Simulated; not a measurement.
# Formation energy and levels of the hydrogen on a lattice site H_Cl in KCl (Fm-3m)

Aim: at which Fermi levels does H_Cl in KCl (Fm-3m) change its charge? The model is a cell of 54 host atoms with 1 Cl taken out and 1 H put in.

Main program and level: unnamed code; place-levels on HSE06 runs: charge-transition levels and formation energies with image-charge correction and potential alignment at the atomic sites.

In doubt: a hybrid run on one k-point (in some of the runs), which bears on gaps, levels and energies.

### 1. The starting structure

The cell holds 54 atoms: 27 K, 26 Cl and 1 H. Cell: a = 13.243 Å, b = 13.243 Å, c = 13.243 Å, α = 60.0°, β = 60.0°, γ = 60.0°. It derives from KCl (space group Fm-3m). Nearest the centre at fractional (0.500, 0.500, 0.500): H28 at 0.00 Å, K51 at 3.12 Å, K47 at 3.12 Å, K35 at 3.12 Å, K45 at 3.12 Å, K29 at 3.12 Å, K33 at 3.12 Å, Cl16 at 4.41 Å.

As a file:

```xyz
54
Lattice="0.0000 9.3644 9.3644 9.3644 0.0000 9.3644 9.3644 9.3644 0.0000" Properties=species:S:1:pos:R:3 pbc="T T T"
K     0.0000    0.0000    0.0000
Cl    3.1215    3.1215    3.1215
K     3.1215    3.1215    0.0000
Cl    6.2430    6.2430    3.1215
K     6.2430    6.2430    0.0000
Cl    9.3644    9.3644    3.1215
K     3.1215    0.0000    3.1215
Cl    6.2430    3.1215    6.2430
K     6.2430    3.1215    3.1215
Cl    9.3644    6.2430    6.2430
K     9.3644    6.2430    3.1215
Cl   12.4859    9.3644    6.2430
K     6.2430    0.0000    6.2430
Cl    9.3644    3.1215    9.3644
K     9.3644    3.1215    6.2430
Cl   12.4859    6.2430    9.3644
K    12.4859    6.2430    6.2430
Cl   15.6074    9.3644    9.3644
K     0.0000    3.1215    3.1215
Cl    3.1215    6.2430    6.2430
K     3.1215    6.2430    3.1215
Cl    6.2430    9.3644    6.2430
K     6.2430    9.3644    3.1215
Cl    9.3644   12.4859    6.2430
K     3.1215    3.1215    6.2430
Cl    6.2430    6.2430    9.3644
K     6.2430    6.2430    6.2430
H     9.3644    9.3644    9.3644
K     9.3644    9.3644    6.2430
Cl   12.4859   12.4859    9.3644
K     6.2430    3.1215    9.3644
Cl    9.3644    6.2430   12.4859
K     9.3644    6.2430    9.3644
Cl   12.4859    9.3644   12.4859
K    12.4859    9.3644    9.3644
Cl   15.6074   12.4859   12.4859
K     0.0000    6.2430    6.2430
Cl    3.1215    9.3644    9.3644
K     3.1215    9.3644    6.2430
Cl    6.2430   12.4859    9.3644
K     6.2430   12.4859    6.2430
Cl    9.3644   15.6074    9.3644
K     3.1215    6.2430    9.3644
Cl    6.2430    9.3644   12.4859
K     6.2430    9.3644    9.3644
Cl    9.3644   12.4859   12.4859
K     9.3644   12.4859    9.3644
Cl   12.4859   15.6074   12.4859
K     6.2430    6.2430   12.4859
Cl    9.3644    9.3644   15.6074
K     9.3644    9.3644   12.4859
Cl   12.4859   12.4859   15.6074
K    12.4859   12.4859   12.4859
Cl   15.6074   15.6074   15.6074
```

The host's dielectric constants go in as inputs: 2.38 for the electrons alone, 5.25 with the ions, from a response run on this crystal (DFPT, PBEsol) at that run's own cell.

The cell's shortest repeat is 13.2 Å.

### 2. Charge states

Levels follow from differences of total energies between charge states, each relaxed by itself.

Random displacements of about 0.05 Å break the site symmetry at the start, so that the relaxation can reach a distorted minimum if there is one. Forces are taken at one point at (¼, ¼, ¼). The cell holds 1 electron more than the neutral one, with a uniform background that keeps it neutral on the whole. The electron count is odd, so at least one spin is unpaired; this run locks the moment at 1 μB.

One of the inputs; charge, spin and start change from state to state.

qm1_M1.relax/input.yaml reads:

```yaml
crystal:
  lattice:
    - [0.0, 3.12148172, 3.12148172]
    - [3.12148172, 0.0, 3.12148172]
    - [3.12148172, 3.12148172, 0.0]
  atoms:
    - { symbol: K, position: [0.0, 0.0, 0.0] }
    - { symbol: Cl, position: [0.5, 0.5, 0.5] }
  supercell: [3, 3, 3]
  defects: [{ substitution: { at: 27, symbol: H } }]
total_charge: -1
basis:
  ecutwfc: 420
  xc_grid: 2
hamiltonian:
  xc: pbesol
kpoints:
  mp_grid: { grid: [1, 1, 1], shift: [0.25, 0.25, 0.25] }
magnetization:
  spin_polarized: true
  initial_magnetization: 1
  spin_locking: { lock_magnetization: hard }
scf:
  occupations: { method: fixed }
  max_iter: 60
output:
  forces: true
  charged_corrections:
    epsilon: 2.38
    static_epsilon: 5.25
    defect_position: [0.5, 0.5, 0.5]
relax:
  f_tol: 0.02
  max_steps: 60
  random_displacement: { amplitude: 0.05, seed: 4316 }
checkpoint:
  write: "../qm1_M1.relax.run"
  compress: false
  write_wavefunctions: true
  write_every: 100000
```

Run with:

```bash
dft run input.yaml --threads 8 --pin off --max-ram 17899MiB --backend cpu --events-out ev --progress --plain --runs-dir out
```

Exact exchange opens the gap and lessens the self-interaction that spreads bound carriers; this run is a single point that starts from the saved hybrid relaxation.

The run of this state that the levels use, under HSE06:

qm1_M1.hybq/input.yaml reads:

```yaml
crystal:
  checkpoint: "../qm1_M1.hrelax.run"
  host: checkpoint
total_charge: -1
basis:
  ecutwfc: 420
  xc_grid: 2
hamiltonian:
  xc: hse06
kpoints:
  mp_grid: { grid: [1, 1, 1], shift: [0.25, 0.25, 0.25] }
magnetization:
  spin_polarized: true
  initial_magnetization: 1
  spin_locking: { lock_magnetization: hard }
scf:
  occupations: { method: fixed }
  max_iter: 60
output:
  forces: true
  charged_corrections:
    epsilon: 2.38
    static_epsilon: 5.25
    defect_position: [0.5, 0.5, 0.5]
  eigenvalues: true
  eigenstates: { localisation: true }
  populations: true
  efg: {}
  write_density: true
  write_potential: true
  volumetric_format: npy
checkpoint:
  read: "../qm1_M1.hrelax.run"
  write: "../qm1_M1.hybq.run"
  compress: false
  write_wavefunctions: false
  write_every: 100000
```

Relaxations under PBEsol at one point at (¼, ¼, ¼); times on 8 threads of Arm Neoverse V2, shared host:

| charge | moment (μB) | occupations | outcome | steps | largest displacement against the far atoms (Å) | time |
| --- | --- | --- | --- | --- | --- | --- |
| −1 | 1 | fixed | converged | 3 | 0.10 | 60 s |
| 0 | 0 | fixed | converged | 3 | 0.10 | 28 s |
| +1 | 1 | fixed | converged | 5 | 0.23 | 90 s |

Relaxations under HSE06 at the zone centre alone; times on 8 threads of Arm Neoverse V2, shared host:

| charge | moment (μB) | occupations | outcome | steps | largest displacement against the far atoms (Å) | time |
| --- | --- | --- | --- | --- | --- | --- |
| −1 | 1 | fixed | converged | 2 | 0.12 | 4.2 min |
| 0 | 0 | fixed | converged | 2 | 0.12 | 1.8 min |
| +1 | 1 | fixed | converged | 2 | 0.21 | 3.9 min |

Single points under HSE06 at one point at (¼, ¼, ¼); times on 8 threads of Arm Neoverse V2, shared host:

| charge | moment (μB) | occupations | outcome | time |
| --- | --- | --- | --- | --- |
| −1 | 1 | fixed | converged | 6.6 min |
| 0 | 0 | fixed | converged | 3 min |
| +1 | 1 | fixed | converged | 6.8 min |

Distances (Å) from H28 to the nearest atoms after relaxation with HSE06:

| charge | moment (μB) | 1. | 2. | 3. | 4. | 5. | 6. |
| --- | --- | --- | --- | --- | --- | --- | --- |
| −1 | 1 | K 3.00 | K 3.00 | K 3.00 | K 3.01 | K 3.01 | K 3.01 |
| 0 | 0 | K 3.00 | K 3.00 | K 3.00 | K 3.01 | K 3.01 | K 3.02 |
| +1 | 1 | K 3.30 | K 3.31 | K 3.31 | K 3.36 | K 3.36 | K 3.37 |

### 3. Levels against the band edges, HSE06

A charged cell interacts with its images and the background, and its potential has another zero than the host's. place-levels removes the first by a point-charge model, screened by the static dielectric constant since the ions have relaxed around the charge, and the second by comparing potentials at atoms far from the defect.

The host is a run of the defect-free crystal in the same cutoffs, grids and k-points, so that basis and sampling errors cancel in part in the differences. The host is run in a cell of 2 atoms on a matching mesh. Its band edges are searched through the zone by a band path, so the gap is smaller than, or equal to, that on the mesh. Chemical potentials are energies per atom of Cl (Cl2 molecule) and H (H2 molecule), run with the same functional and cutoff.

levels.hybq.yaml reads:

```yaml
host:
  run: host.hybq.run
states: [qm1_M1.hybq.run, q0.hybq.run, qp1_M1.hybq.run]
geometry_from:
  qm1_M1.hybq.run: qm1_M1.hrelax.run
  q0.hybq.run: q0.hrelax.run
  qp1_M1.hybq.run: qp1_M1.hrelax.run
chemical_potentials:
  Cl:
    energy: -1080.061835
    dataset: "<sha256 of the dataset>"
  H:
    energy: -15.897708
    dataset: "<sha256 of the dataset>"
```

Run with:

```bash
dft place-levels levels.hybq.yaml -- --threads 8 --pin off --max-ram 17899MiB
```

Numbers of over 12 decimals in the logs are rounded to 6 here.

What it wrote:

```text
[... repeated set-up lines and file paths are left out, and long positions are rounded to six places ...]
(+1/0) 1.866 eV above the valence edge, 4.723 eV under the conduction edge
(0/-1) 6.626 eV above the valence edge (+6.952 eV without the band-filling correction), in the conduction band
formation energy of charge +1: +1.912 eV with the Fermi level at the valence edge
formation energy of charge 0: +3.779 eV with the Fermi level at the valence edge
formation energy of charge -1: +10.405 eV with the Fermi level at the valence edge
  edges by hse06, gap 6.589 eV; the host is sampled to repeats of 13.24 Å
  the defect's cells are sampled to repeats of 13.24 Å, like sampling
  charge +1: -69751.7399 eV with its correction of +0.233 eV, at epsilon 5.25, aligned at sites: -0.1032 eV, mean over 21 atomic sites at or beyond 6.62 Å from the defect at [0.5000, 0.5000, 0.5000], with +0.000000 for the charge's moments and without [...]
  charge 0: +0.000 eV for its dipole among its images, +0.000 omitted
  charge -1: -69742.8622 eV with its correction of +0.341 eV, at epsilon 5.25, aligned at sites: -0.0051 eV, mean over 21 atomic sites at or beyond 6.62 Å from the defect at [0.5000, 0.5000, 0.5000], with +0.000000 for the charge's moments and without [...]
  of the host: (host) hybrid's levels can ripple along a path where its exchange mesh is coarse, and an extremum then takes the crest, of which none of its warnings tells: converge the edges in the exchange mesh (kpoints.mp_grid)
  of states[2] (qp1_M1.hybq.run): how wide its charge is, is not read beside other atoms or cores, and a band state would take no correction. [...]
  of states[1] (q0.hybq.run): its alignment with the host at atomic sites is doubtful: the cell is too small to show whether the defect's potential has decayed: take a larger one
  of states[0] (qm1_M1.hybq.run): how wide its charge is, is not read beside other atoms or cores, and a band state would take no correction. [...]
```

Run time: 0.17 s. Hardware: 8 threads of Arm Neoverse V2, shared host.

Levels between the charges placed, in eV above the valence top:

|  | gap (eV) | (+1/0) | (0/−1) |
| --- | --- | --- | --- |
| HSE06 | 6.59 | 1.87 | 6.63 |

Corrections by state:

| charge | moment (μB) | image terms and alignment (eV) | band filling (eV) | ε used | over the lowest of its charge, as the program ranks them, band filling apart (eV) |
| --- | --- | --- | --- | --- | --- |
| +1 | 1.0 | 0.233 | - | 5.25 | 0.000 |
| 0 | 0.0 | 0.000 | - | - | 0.000 |
| −1 | 1.0 | 0.341 | -0.326 | 5.25 | 0.000 |

From the program's caveats on the states, each cut to its opening words:

- charge +1 (1 μB), −1 (1 μB): how wide its charge is, is not read beside other atoms or cores, and a band state would take no correction
- charge +1 (1 μB), 0, −1 (1 μB): its alignment with the host at atomic sites is doubtful: the cell is too small to show whether the defect's potential has decayed: take a larger one
- charge +1 (1 μB), −1 (1 μB): flagged: stability check not made
- charge −1 (1 μB): a band-filling correction moves a carrier to the host's band edge, which changes its energy by -0.326 eV
- charge −1 (1 μB): flagged: gap may close across zone

Chemical potentials of the elements' reference phases, run alike. Formation energy by charge state (elemental references; gap 6.59 eV):

| charge | at valence top (eV) | at conduction bottom (eV) | correction included (eV) |
| --- | --- | --- | --- |
| +1 | 1.91 | 8.50 | 0.23 |
| 0 | 3.78 | 3.78 | 0.00 |
| −1 | 10.40 | 3.82 | 0.01 |

```
Fermi level (eV)  lowest formation energy (eV)
            0.00                          1.91
            0.60                          2.51
            1.20                          3.11
            1.80                          3.71
            2.39                          3.78
            2.99                          3.78
            3.60                          3.78
            4.20                          3.78
            4.79                          3.78
            5.39                          3.78
            5.99                          3.78
            6.59                          3.78
```

The lowest state changes at 1.87 eV (+1/0) above the valence top.

### 4. Outcome

```yaml
gap_of_the_host: 6.59 eV (HSE06)
level_plus_1_over_0: 1.87 eV above the valence top
level_0_minus_1: 6.63 eV above the valence top, past the conduction bottom (6.95 eV above the valence top without the band-filling term)
lowest_of_the_charges_placed_just_above_the_valence_top_0p02_ev: +1
lowest_of_the_charges_placed_just_below_the_conduction_bottom_0p02_ev: 0
lowest_formation_energy_at_mid_gap_of_the_charges_run_elemental_references: 3.78 eV
```

What this shows: Of the charges placed (−1, 0 and +1), the lowest changes at 1.87 eV (+1/0) above the valence top, in a gap of 6.59 eV. Charges above +1 were not placed, so these runs say nothing of levels that involve them. States placed: +1 at 1 μB; 0 at 0 μB; −1 at 1 μB. Other spin states or structures, where not listed, weren't placed. The program finds carriers beyond a band edge of the host and adds a band-filling term at charge −1 (-0.33 eV); steps to such a charge show no bound level, and a defect level inside a band would be read the same way. H is taken at its element; compounds, which aren't counted here, bound the chemical potentials and would shift these formation energies. The program doubts the alignment of potentials for at least one state, a sign that the cell is small. What this leaves open: one k-point off the zone centre stands for the whole zone; where a gas molecule sets a chemical potential or the host's formation energy, its binding is uncorrected.

[Logs are printed without paths, hosts, clocks, repeated set-up lines and the standing remarks that a program may print on its own settings, such as how far it seeks lower states.]

[Hosts, paths, dates, database ids (printed as entryN), source tags and the programs' standing remarks are cut or masked in the printed files.]

[Where a table of states has a column of steps, it counts the stored structures, which are thinned; the runs took as many ionic steps or more.]

[A defect's name tells the site on which it was built; relaxed atoms can leave that site.]

[For some hosts the program warned that the k-mesh of the response run may be too coarse for force constants and the static dielectric constant; such warnings are not shown here.]
